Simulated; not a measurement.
# The complex V_N-Cd_Al in AlN (P6_3mc) at charge +2

One charge state (+2) of a complex in AlN (P6_3mc), run in a cell of 72 host atoms with 1 site emptied and Cd put on another atom's site.

Calculated with an electronic-structure code; plane-wave PAW DFT, r2SCAN; relaxation and single points of a defect supercell at fixed charge in a uniform background.

## (1) Starting point

The cell holds 71 atoms: 35 Al, 35 N and 1 Cd. Cell: a = 9.320 Å, b = 9.320 Å, c = 9.956 Å, α = 90.0°, β = 90.0°, γ = 120.0°. It derives from AlN (space group P6_3mc). Nearest the centre at fractional (0.667, 0.500, 0.470): Cd57 at 0.94 Å, Al33 at 2.37 Å, N63 at 2.37 Å, Al26 at 2.39 Å, N66 at 2.39 Å, N58 at 2.39 Å, Al34 at 2.39 Å, N59 at 2.92 Å. The cell carries charge +2.

As a file:

```xyz
71
Lattice="9.3196 0.0000 0.0000 -4.6598 8.0710 0.0000 0.0000 0.0000 9.9565" Properties=species:S:1:pos:R:3 pbc="T T T"
Al    1.5533    0.8968    2.4852
Al    0.0000    1.7936    4.9743
N     1.5533    0.8968    4.3848
N     0.0000    1.7936    1.8957
Al    1.5533    0.8968    7.4634
Al    0.0000    1.7936    9.9525
N     1.5533    0.8968    9.3631
N     0.0000    1.7936    6.8739
Al    0.0000    3.5871    2.4852
Al   -1.5533    4.4839    4.9743
N     0.0000    3.5871    4.3848
N    -1.5533    4.4839    1.8957
Al    0.0000    3.5871    7.4634
Al   -1.5533    4.4839    9.9525
N     0.0000    3.5871    9.3631
N    -1.5533    4.4839    6.8739
Al   -1.5533    6.2774    2.4852
Al   -3.1065    7.1742    4.9743
N    -1.5533    6.2774    4.3848
N    -3.1065    7.1742    1.8957
Al   -1.5533    6.2774    7.4634
Al   -3.1065    7.1742    9.9525
N    -1.5533    6.2774    9.3631
N    -3.1065    7.1742    6.8739
Al    4.6598    0.8968    2.4852
Al    3.1065    1.7936    4.9743
N     4.6598    0.8968    4.3848
N     3.1065    1.7936    1.8957
Al    4.6598    0.8968    7.4634
Al    3.1065    1.7936    9.9525
N     4.6598    0.8968    9.3631
N     3.1065    1.7936    6.8739
Al    3.1065    3.5871    2.4852
Al    1.5533    4.4839    4.9743
N     1.5533    4.4839    1.8957
Al    3.1065    3.5871    7.4634
Al    1.5533    4.4839    9.9525
N     3.1065    3.5871    9.3631
N     1.5533    4.4839    6.8739
Al    1.5533    6.2774    2.4852
Al    0.0000    7.1742    4.9743
N     1.5533    6.2774    4.3848
N     0.0000    7.1742    1.8957
Al    1.5533    6.2774    7.4634
Al    0.0000    7.1742    9.9525
N     1.5533    6.2774    9.3631
N     0.0000    7.1742    6.8739
Al    7.7663    0.8968    2.4852
Al    6.2130    1.7936    4.9743
N     7.7663    0.8968    4.3848
N     6.2130    1.7936    1.8957
Al    7.7663    0.8968    7.4634
Al    6.2130    1.7936    9.9525
N     7.7663    0.8968    9.3631
N     6.2130    1.7936    6.8739
Al    6.2130    3.5871    2.4852
Cd    4.6598    4.4839    4.9743
N     6.2130    3.5871    4.3848
N     4.6598    4.4839    1.8957
Al    6.2130    3.5871    7.4634
Al    4.6598    4.4839    9.9525
N     6.2130    3.5871    9.3631
N     4.6598    4.4839    6.8739
Al    4.6598    6.2774    2.4852
Al    3.1065    7.1742    4.9743
N     4.6598    6.2774    4.3848
N     3.1065    7.1742    1.8957
Al    4.6598    6.2774    7.4634
Al    3.1065    7.1742    9.9525
N     4.6598    6.2774    9.3631
N     3.1065    7.1742    6.8739
```

Known beforehand: the electronic dielectric constant, (4.49, 4.49, 4.72), and the static one, (8.15, 8.15, 9.65), computed on the host (DFPT, PBEsol, on the r2SCAN cell), and a cell off the functional's own equilibrium shifts the ionic part.

The cell's shortest repeat is 9.3 Å.

The total moment is held at 2 μB.

## (2) Geometry, r2SCAN

Random displacements of about 0.05 Å break the site symmetry at the start, so that the relaxation can reach a distorted minimum if there is one. Forces are taken at one point at (¼, ¼, ¼). The cell holds 2 electrons fewer than the neutral one, with a uniform background that keeps it neutral on the whole. The moment is locked at 2 μB to get this spin state; other moments, where tried, are runs of their own.

Contents of qp2_M2.relax/input.yaml:

```yaml
crystal:
  lattice:
    - [3.10652185, 3.0e-08, 0.0]
    - [-1.55326095, 2.69032682, 0.0]
    - [0.0, 0.0, 4.97823886]
  atoms:
    - { symbol: Al, position: [0.66666667, 0.33333333, 0.49920333] }
    - { symbol: Al, position: [0.33333333, 0.66666667, 0.99920333] }
    - { symbol: "N", position: [0.66666667, 0.33333333, 0.88079667] }
    - { symbol: "N", position: [0.33333333, 0.66666667, 0.38079667] }
  supercell: [3, 3, 2]
  defects: [{ vacancy: 34 }, { substitution: { at: 57, symbol: Cd } }]
total_charge: 2
basis:
  ecutwfc: 500
  xc_grid: 2
hamiltonian:
  xc: r2scan
  pseudopotentials: { kind: paw, paw: { folder: soft_1 } }
kpoints:
  mp_grid: { grid: [1, 1, 1], shift: [0.25, 0.25, 0.25] }
magnetization:
  spin_polarized: true
  initial_magnetization: 2
  spin_locking: { lock_magnetization: hard }
scf:
  occupations: { method: fixed }
  max_iter: 80
output:
  forces: true
  charged_corrections:
    epsilon: [4.49, 4.49, 4.72]
    static_epsilon: [8.15, 8.15, 9.65]
    defect_position: [0.666667, 0.5, 0.47]
relax:
  f_tol: 0.02
  max_steps: 80
  random_displacement: { amplitude: 0.05, seed: 4001 }
checkpoint:
  write: "../qp2_M2.relax.run"
  compress: false
  write_wavefunctions: true
  write_every: 100000
```

Launch:

```console
> dft run input.yaml --threads 8 --pin off --max-ram 15073MiB --backend cpu --events-out ev --progress --plain --runs-dir out
```

Numbers of over 12 decimals in the logs are rounded to 6 here.

The log of the run:

```text
[... repeated set-up lines and file paths are left out, and long positions are rounded to six places ...]
Warning: This run holds its total moment fixed (magnetization.spin_locking.lock_magnetization: hard) and mixes its density by anderson or broyden (scf.mixing.algorithm, typed or taken by auto). [...]
Engine: dft, aarch64-unknown-linux-gnu
Pseudopotentials: kind: paw
Pseudopotential: Al, paw, valence charge 3, recommended cutoff 500 eV (meta_gga), soft_1/Al.paw
Pseudopotential: N, paw, valence charge 5, recommended cutoff 500 eV (meta_gga), soft_1/N.paw
Pseudopotential: Cd, paw, valence charge 20, recommended cutoff 500 eV (meta_gga), soft_1/Cd.paw
Functional definition: r2SCAN
  parameter k0 = 0.174
  parameter k1 = 0.065
  parameter a1 = 4.9479
  exchange = r2scan_x(k0 = k0, k1 = k1, a1 = a1)
  correlation = r2scan_c
Crystal: 71 atoms, lattice volume = 748.907 Å³
Basis set: ecut = 500 eV, 18913 PW (Γ), exchange–correlation on 144×144×150 points (8 copies of the dense FFT grid, shifted against one another)
Bands: 221, of which v1, the nominal top of the filled ones, is band 149 counted from 1 (148 counted from 0)
Symmetry: 1 space group operations
k-points: 1
Non-local potential: Al, projectors of the file, l = 0: 2, l = 1: 2, l = 2: 1
Non-local potential: N, projectors of the file, l = 0: 2, l = 1: 2, l = 2: 1
Non-local potential: Cd, projectors of the file, l = 0: 3, l = 1: 2, l = 2: 2, l = 3: 1
PAW form: soft (Blöchl's): semilocal exchange-correlation on the pseudo side does not see the compensation charge
PAW frozen core: Al, regenerated for the run's functional (the file was generated under x = pbe(κ = 0.804, μ = 0.219515), c = pbe(β = 0.066725))
PAW frozen core: N, regenerated for the run's functional (the file was generated under x = pbe(κ = 0.804, μ = 0.219515), c = pbe(β = 0.066725))
PAW frozen core: Cd, regenerated for the run's functional (the file was generated under x = pbe(κ = 0.804, μ = 0.219515), c = pbe(β = 0.066725))
PAW one-centre angular grid: Al, 302 points (default); XC on 160 Gauss nodes
PAW one-centre angular grid: N, 302 points (default); XC on 160 Gauss nodes
PAW one-centre angular grid: Cd, 590 points (default); XC on 160 Gauss nodes
Initial density: superposition of atomic densities (chi_scale 0.1, normalization cell, long waves kept (reshape's long-wave potential 0.59 eV rms))
Starting moments: Σ|m| = 2 μB on 71 of 71 sites
Initial wavefunctions: pseudopotential atomic-orbital guess
Functional: x = r2scan, c = r2scan; τ floored in thin density (d = 2e-4 eV/Å³)
SCF iter   1: F=—  HF=-40815.804583 eV  |F-HF|=—  |Δ(HF+E_count)|=         —  Δρ=7.05e-2 (↑7.05e-2 ↓7.01e-2)  dr2=1.89e2  dr2_τ=4.83e0  dr2_m=1.64e-1  M=2.000 μB ∫|m|=2.005 μB  β_m=1.20  ethr=3.10e-3  ⟨swp⟩=5.0  Hψ=1420  notcnv=0  defer=136
preconditioner: auto → Resta (q_TF=auto, 2.340 Å⁻¹)  ε∞=3.3  [insulator: Δε(μ)=0.062 eV  Ē_g=15.242 eV  n_scr=162 (ndim 8)  ℏωp=23.1 eV  f_vac=0.000  ε∞_Penn≈3.3]
spin=Collinear: Resta preconditioning applied to the charge; magnetization (m = ρ↑ − ρ↓) channel mixes plain (no charge-response kernel on spin).
SCF iter   2: F=—  HF=-40777.111589 eV  |F-HF|=—  |Δ(HF+E_count)|=    3.87e1  Δρ=3.60e-2 (↑3.60e-2 ↓3.56e-2)  dr2=5.13e1  dr2_τ=4.15e-1  dr2_m=2.11e-2  M=2.000 μB ∫|m|=2.196 μB  β_m=1.20  ethr=3.10e-3  ⟨swp⟩=3.0  Hψ=770  notcnv=0  defer=139  κ⁻¹=1.0e0(r=1)
SCF iter   3: F=—  HF=-40771.307432 eV  |F-HF|=—  |Δ(HF+E_count)|=    5.80e0  Δρ=2.01e-2 (↑1.76e-2 ↓2.01e-2)  dr2=6.75e0  dr2_τ=7.99e-2  dr2_m=1.52e-1  M=2.000 μB ∫|m|=2.333 μB  β_m=1.20  ethr=3.10e-3  ⟨swp⟩=3.0  Hψ=698  notcnv=0  defer=139  κ⁻¹=7.5e-2(r=2)
SCF iter   4: F=—  HF=-40771.771295 eV  |F-HF|=—  |Δ(HF+E_count)|=   4.64e-1  Δρ=1.32e-2 (↑1.32e-2 ↓1.31e-2)  dr2=3.00e0  dr2_τ=3.81e-2  dr2_m=2.89e-3  M=2.000 μB ∫|m|=2.246 μB  β_m=1.20  ethr=2.27e-3  ⟨swp⟩=2.0  Hψ=393  notcnv=0  defer=140  κ⁻¹=1.2e-2(r=3)
SCF iter   5: F=—  HF=-40772.060648 eV  |F-HF|=—  |Δ(HF+E_count)|=   2.89e-1  Δρ=5.75e-3 (↑5.16e-3 ↓5.75e-3)  dr2=5.60e-1  dr2_τ=8.33e-3  dr2_m=1.02e-2  M=2.000 μB ∫|m|=2.243 μB  β_m=1.20  ethr=1.01e-3  ⟨swp⟩=3.0  Hψ=683  notcnv=0  defer=140  κ⁻¹=1.9e-3(r=4)
SCF iter   6: F=—  HF=-40772.084434 eV  |F-HF|=—  |Δ(HF+E_count)|=   2.38e-2  Δρ=2.41e-3 (↑2.38e-3 ↓2.41e-3)  dr2=9.95e-2  dr2_τ=2.01e-3  dr2_m=1.21e-3  M=2.000 μB ∫|m|=2.233 μB  β_m=1.20  ethr=1.88e-4  ⟨swp⟩=2.0  Hψ=537  notcnv=0  defer=140  κ⁻¹=1.4e-3(r=5)
SCF iter   7: F=—  HF=-40772.105953 eV  |F-HF|=—  |Δ(HF+E_count)|=   2.15e-2  Δρ=7.86e-4 (↑6.99e-4 ↓7.86e-4)  dr2=1.07e-2  dr2_τ=2.09e-4  dr2_m=4.93e-4  M=2.000 μB ∫|m|=2.229 μB  β_m=1.20  ethr=3.34e-5  ⟨swp⟩=2.0  Hψ=531  notcnv=0  defer=140  κ⁻¹=9.6e-5(r=6)
SCF iter   8: F=—  HF=-40772.107405 eV  |F-HF|=—  |Δ(HF+E_count)|=   1.45e-3  Δρ=4.76e-4 (↑4.73e-4 ↓4.76e-4)  dr2=3.83e-3  dr2_τ=6.59e-5  dr2_m=2.15e-5  M=2.000 μB ∫|m|=2.225 μB  β_m=1.20  ethr=3.58e-6  ⟨swp⟩=2.0  Hψ=594  notcnv=0  defer=140  κ⁻¹=2.0e-5(r=7)
SCF iter   9: F=—  HF=-40772.107687 eV  |F-HF|=—  |Δ(HF+E_count)|=   2.82e-4  Δρ=2.22e-4 (↑2.00e-4 ↓2.22e-4)  dr2=8.16e-4  dr2_τ=1.25e-5  dr2_m=2.46e-5  M=2.000 μB ∫|m|=2.224 μB  β_m=1.20  ethr=1.28e-6  ⟨swp⟩=2.0  Hψ=630  notcnv=0  defer=140  κ⁻¹=3.0e-6(r=8)
SCF iter  10: F=—  HF=-40772.107892 eV  |F-HF|=—  |Δ(HF+E_count)|=   2.05e-4  Δρ=8.81e-5 (↑8.56e-5 ↓8.81e-5)  dr2=1.71e-4  dr2_τ=2.27e-6  dr2_m=1.90e-6  M=2.000 μB ∫|m|=2.223 μB  β_m=1.20  ethr=2.74e-7  ⟨swp⟩=2.0  Hψ=595  notcnv=0  defer=140  κ⁻¹=3.5e-6(r=8)
SCF iter  11: F=—  HF=-40772.107947 eV  |F-HF|=—  |Δ(HF+E_count)|=   5.58e-5  Δρ=3.14e-5 (↑3.00e-5 ↓3.14e-5)  dr2=2.57e-5  dr2_τ=3.52e-7  dr2_m=5.82e-7  M=2.000 μB ∫|m|=2.223 μB  β_m=1.20  ethr=5.74e-8  ⟨swp⟩=2.0  Hψ=565  notcnv=0  defer=140  κ⁻¹=6.1e-6(r=8)
SCF iter  12: F=-40772.107942 eV  HF=-40772.107947 eV  |F-HF|=4.94e-6  |Δ(HF+E_count)|=   1.14e-8  Δρ=1.98e-5 (↑1.94e-5 ↓1.98e-5)  dr2=9.52e-6  dr2_τ=1.31e-7  dr2_m=3.28e-8  M=2.000 μB ∫|m|=2.223 μB  ethr=3.36e-9  ⟨swp⟩=3.0  Hψ=1038  notcnv=0
SCF 1 converged in 12 iterations: F = -40772.107942 eV  dr2 = 9.52e-6
  greatest PAW one-centre occupation: 1.002 electrons in one spin orbital (limit 2), on the Cd atom at site 56 (counted from 0), in its partial waves of l = 0
relax step   1: F+E_penalty+E_count = -40772.10794238 eV  Δ(F+E_penalty+E_count) = +0.000e0 eV  max|allowed force component| = 5.513e0 eV/Å  Δτ_max = 0.0000 Å  (12 SCF iters, dr2 threshold 1.00e-5 eV, accepted)
[... the SCF cycles and remarks between the steps are left out from here to the last step ...]
[...]
SCF iter   5: F=—  HF=-40777.193926 eV  |F-HF|=—  |Δ(HF+E_count)|=   5.44e-4  Δρ=3.01e-5 (↑2.36e-5 ↓3.01e-5)  dr2=1.54e-5  dr2_τ=2.44e-7  dr2_m=1.03e-6  M=2.000 μB ∫|m|=2.226 μB  β_m=1.20  ethr=3.17e-8  ⟨swp⟩=2.0  Hψ=605  notcnv=0  defer=135  κ⁻¹=1.7e-3(r=4)
SCF iter   6: F=—  HF=-40777.193929 eV  |F-HF|=—  |Δ(HF+E_count)|=   2.46e-6  Δρ=1.50e-5 (↑1.40e-5 ↓1.50e-5)  dr2=4.40e-6  dr2_τ=3.88e-8  dr2_m=7.72e-8  M=2.000 μB ∫|m|=2.226 μB  β_m=1.20  ethr=5.18e-9  ⟨swp⟩=2.0  Hψ=580  notcnv=0  defer=135  κ⁻¹=4.9e-4(r=5)
SCF iter   7: F=—  HF=-40777.193929 eV  |F-HF|=—  |Δ(HF+E_count)|=   4.18e-7  Δρ=8.27e-6 (↑7.41e-6 ↓8.27e-6)  dr2=1.30e-6  dr2_τ=1.23e-8  dr2_m=1.93e-8  M=2.000 μB ∫|m|=2.226 μB  β_m=1.20  ethr=1.48e-9  ⟨swp⟩=2.0  Hψ=559  notcnv=0  defer=135  κ⁻¹=2.0e-4(r=6)
SCF iter   8: F=—  HF=-40777.193929 eV  |F-HF|=—  |Δ(HF+E_count)|=   1.35e-7  Δρ=3.64e-6 (↑3.26e-6 ↓3.64e-6)  dr2=1.95e-7  dr2_τ=5.28e-9  dr2_m=1.98e-8  M=2.000 μB ∫|m|=2.226 μB  β_m=1.20  ethr=4.36e-10  ⟨swp⟩=2.0  Hψ=603  notcnv=0  defer=135  κ⁻¹=7.4e-5(r=7)
SCF iter   9: F=—  HF=-40777.193929 eV  |F-HF|=—  |Δ(HF+E_count)|=   7.93e-8  Δρ=2.63e-6 (↑1.90e-6 ↓2.63e-6)  dr2=1.07e-7  dr2_τ=1.56e-9  dr2_m=7.04e-9  M=2.000 μB ∫|m|=2.226 μB  β_m=1.20  ethr=3.36e-11  ⟨swp⟩=3.0  Hψ=1011  notcnv=0  κ⁻¹=8.9e-6(r=8)
SCF iter  10: F=—  HF=-40777.193929 eV  |F-HF|=—  |Δ(HF+E_count)|=   2.97e-8  Δρ=1.43e-6 (↑9.37e-7 ↓1.43e-6)  dr2=2.48e-8  dr2_τ=5.68e-10  dr2_m=2.39e-9  M=2.000 μB ∫|m|=2.226 μB  β_m=1.20  ethr=3.36e-11  ⟨swp⟩=3.0  Hψ=1008  notcnv=0  κ⁻¹=1.8e-5(r=8)
SCF iter  11: F=-40777.193929 eV  HF=-40777.193929 eV  |F-HF|=1.38e-10  |Δ(HF+E_count)|=   1.09e-8  Δρ=8.87e-7 (↑5.80e-7 ↓8.87e-7)  dr2=1.16e-8  dr2_τ=1.89e-10  dr2_m=9.30e-10  M=2.000 μB ∫|m|=2.226 μB  ethr=8.33e-12  ⟨swp⟩=3.0  Hψ=827  notcnv=0
SCF 10 converged in 11 iterations: F = -40777.193929 eV  dr2 = 1.16e-8
relax step  10: F+E_penalty+E_count = -40777.19392927 eV  Δ(F+E_penalty+E_count) = -9.984e-4 eV  max|allowed force component| = 1.243e-2 eV/Å  Δτ_max = 0.0052 Å  (11 SCF iters, accepted)
NSCF: frozen V_eff on 1 k-points
the band table was solved once a step of the walk had ended and its energy, with any forces and stress, was formed, with the checks that follow a solve (2328 applications of the Hamiltonian). They found nothing against the state; [...]
iter 1 solved again at ethr=3.89e-12 eV; its pass at ethr=3.10e-3 eV (dr2=1.16e-8 eV) is discarded
SCF iter   1: F=—  HF=-40777.193929 eV  |F-HF|=—  |Δ(HF+E_count)|=         —  Δρ=8.87e-7 (↑5.79e-7 ↓8.87e-7)  dr2=1.16e-8  dr2_τ=1.89e-10  dr2_m=9.30e-10  M=2.000 μB ∫|m|=2.226 μB  β_m=1.20  ethr=3.89e-12  ⟨swp⟩=1.0  Hψ=1234  notcnv=0
SCF iter   2: F=-40777.193929 eV  HF=-40777.193929 eV  |F-HF|=5.46e-10  |Δ(HF+E_count)|=   2.42e-9  Δρ=5.72e-7 (↑4.32e-7 ↓5.72e-7)  dr2=6.96e-9  dr2_τ=4.98e-11  dr2_m=1.36e-10  M=2.000 μB ∫|m|=2.226 μB  ethr=3.89e-12  ⟨swp⟩=2.0  Hψ=748  notcnv=0
SCF 11 converged in 2 iterations: F = -40777.193929 eV  dr2 = 6.96e-9
NSCF: frozen V_eff on 1 k-points
the band table was solved once a step of the walk had ended and its energy, with any forces and stress, was formed, with the checks that follow a solve (1564 applications of the Hamiltonian). They found nothing against the state; [...]
SCF converged after 2 iterations
Stability not checked: this state was not tested for a lower state beside it, because the mixer in use, unlike msr1, does not test its closes by its own steps (another_mixer; see scf.mixing.algorithm and scf.lower_state_search)
Magnetization: 2.0000 μB (150.0000 up, 148.0000 down)
Absolute magnetization: 2.2352 μB (∫|ρ↑−ρ↓|, with the PAW one-centre terms)
Spin contamination: 0.0114 ħ² per cell (⟨S²⟩ above its minimum at these occupations)
Per-site moments (μB) at R_I (Å): [(-0.000125638, 0.773623), (-9.206274608117656e-5, 0.775617), (0.040892, 0.753923), [... 68 left out ...]
Free energy (F): -40777.193929 eV
Harris-Foulkes:  -40777.193929 eV  (|F-HF|=5.46e-10)
Internal energy: -40777.193929 eV  (E = F + TS)
E sigma→0 (E₀):  -40777.193929 eV
Fermi energy:    7.491051 (↑ 7.492171, ↓ 7.169603) eV
--- Per-component energies (eV) ---
  E_band       = -95.892726
  E_kinetic    = 5937.499472
  E_local      = -11976.864776  (includes V_loc(G=0)·N_el)
  E_nonlocal   = 1647.381687
  E_hartree    = 4908.030657
  E_xc         = -3500.821453
  E_vxc        = -4317.345439  (∫ρ·V_xc dr)
  E_paw        = -25293.204005  (= ΣΔE_a)
  E_vpaw       = -1436.408086  (= ΣTr[D̂ρ^β])
  E_aug_tail   = 0.000355  (compensation charges beyond the density's cutoff)
  E_vtau       = 233.782530  (kinetic-family band-sum trace: ∫τ·v_τ [+ j·A + Jᵃ·Aᵃ] dr)
  E_ewald      = -12495.512551
  E_core_change = -3.703316  (= ΣΔE_core)
  E_smearing   = -0.000000  (= −TS)
  E_closure    = 0.000000  (closes the sum)
  E_deformation_potential = 34.599985  (in the stress; not in F)
  Σ components = -40777.193929   (vs F -40777.193929, Δ=0.00e0)
--- Forces (eV/Å), atoms counted from 1 ---
  atom   1  Al     0.00018775    -0.00206139    -0.00105594
  atom   2  Al     0.00143682    -0.00113806    -0.00328022
  [... 23 atoms left out ...]
  atom  26  Al     0.00041700    -0.00021698    -0.00117631
  [... 6 atoms left out ...]
  atom  33  Al     0.00063838     0.00061661     0.00758001
  atom  34  Al     0.00210057     0.00162514    -0.00009288
  [... 1 atom left out ...]
  atom  36  Al     0.00041134    -0.00048362     0.00547719
  [... 20 atoms left out ...]
  atom  57  Cd     0.00188757     0.00647848     0.00152885
  atom  58  N      0.00658002    -0.00499946    -0.00259237
  atom  59  N     -0.00467470    -0.00223301    -0.00647789
  [... 3 atoms left out ...]
  atom  63  N     -0.00042624    -0.00157138    -0.00930908
  atom  64  Al    -0.00402108    -0.00118895     0.00751342
  [... 1 atom left out ...]
  atom  66  N     -0.01107729    -0.00235091     0.00098474
  [... 5 atoms left out ...]
  max |Σ_I F_I| component: 2.15e-2 eV/Å
--- Charged-cell corrections in eV (Makov–Payne, q = +2.000 e, ε = [8.150, 8.150, 9.650]) ---
  F (periodic)     = -40777.193929  (uncorrected; the corrections below are reported, never added to it)
  E_corr1          = +1.051110  (monopole, q²α_M/2ε̄L, of the cell on which ε is isotropic)
  F Makov-Payne    = -40776.142819  (F + E_corr1; no measured alignment; for a localised charge, not one spread in a band: unchecked)
  no potential alignment in this run, which stands beside a crystal: run the host's input off dft write-host-input, and read the two finished runs by dft place-levels (neither reads a slab, a wire or a sheet, whose cell leaves a vacuum)
--- Band table (eV) ---
  k-point 0 ↑: bands = ["-96.8052", "-56.9962", "-56.9511", "-56.8983", [... 213 left out ...] "17.9418", "17.9992", "18.0851", "18.1082"]
  k-point 0 ↓: bands = ["-96.7359", "-56.9116", "-56.8878", "-56.8551", [... 213 left out ...] "17.9641", "18.0289", "18.1196", "18.1372"]
--- Relaxed structure (10 steps of the walk, 8 accepted, 0 SCFs on fresh bases) ---
  F+E_penalty+E_count = -40777.19392927 eV   max|allowed force component| = 1.243e-2 eV/Å
  atoms:
    - { symbol: Al, position: [0.222208, 0.111038, 0.249863] }
    - { symbol: Al, position: [0.111082, 0.221708, 0.500337] }
    [... 23 atoms left out ...]
    - { symbol: Al, position: [0.434425, 0.198982, 0.508519] }
    [... 6 atoms left out ...]
    - { symbol: Al, position: [0.556639, 0.444465, 0.196503] }
    - { symbol: Al, position: [0.435055, 0.567608, 0.508495] }
    [... 1 atom left out ...]
    - { symbol: Al, position: [0.551257, 0.442205, 0.758910] }
    [... 20 atoms left out ...]
    - { symbol: Cd, position: [0.737902, 0.534272, 0.485328] }
    - { symbol: N, position: [0.895412, 0.432781, 0.435484] }
    - { symbol: N, position: [0.783144, 0.557353, 0.190057] }
    [... 3 atoms left out ...]
    - { symbol: N, position: [0.776959, 0.555236, 0.713354] }
    - { symbol: Al, position: [0.891340, 0.781924, 0.246765] }
    [... 1 atom left out ...]
    - { symbol: N, position: [0.895252, 0.796220, 0.435460] }
    [... 5 atoms left out ...]
```

The job ended after 2.4 min (8 threads of Arm Neoverse V2, shared host; peak memory 2.8 GiB; 19 min of CPU time).

Relaxation path:

```csv
step,energy less that of the first step (eV),largest force component (eV/Å)
1,0.0000,5.5128
2,-3.6379,1.9523
3,-4.9009,0.7599
4,-5.0322,0.4390
5,-5.0435,0.4044
6,-5.0369,0.4633
7,-5.0833,0.0626
8,-5.0850,0.0561
9,-5.0845,0.0925
10,-5.0860,0.0124
```

Relaxation steps 6, 9 were tried and not accepted.

The atoms that moved most (Å, from the sites as typed, ahead of the random displacement, the mean shift of all atoms taken out):

| atom | dx | dy | dz | length |
| --- | --- | --- | --- | --- |
| Al33 | 0.008 | 0.003 | -0.527 | 0.527 |
| Cd57 | -0.275 | -0.169 | -0.140 | 0.352 |
| N63 | -0.008 | 0.000 | 0.230 | 0.231 |
| Al26 | 0.013 | -0.185 | 0.091 | 0.206 |
| Al34 | -0.146 | 0.100 | 0.090 | 0.199 |
| N66 | -0.029 | 0.152 | -0.047 | 0.161 |
| N58 | 0.113 | -0.091 | -0.047 | 0.153 |
| N38 | -0.008 | -0.001 | 0.134 | 0.134 |

The largest force component ends at 0.0124 eV/Å, within the tolerance of 0.02 eV/Å. The energy fell by 5.09 eV, counted from the randomly displaced start.

Neighbours of the ideal centre at the end:

```
atom  distance (Å)
Cd57         0.595
 N58         2.528
 N66         2.529
Al34         2.562
Al26         2.575
 N63         2.581
Al33         2.864
 N59         2.942
```

[end of part 1 of 2]

[Logs are printed without paths, hosts, clocks, repeated set-up lines and the standing remarks that a program may print on its own settings, such as how far it seeks lower states.]

[Hosts, paths, dates, database ids (printed as entryN), source tags and the programs' standing remarks are cut or masked in the printed files.]

[A defect's name tells the site on which it was built; relaxed atoms can leave that site.]

[For some hosts the program warned that the k-mesh of the response run may be too coarse for force constants and the static dielectric constant; such warnings are not shown here.]
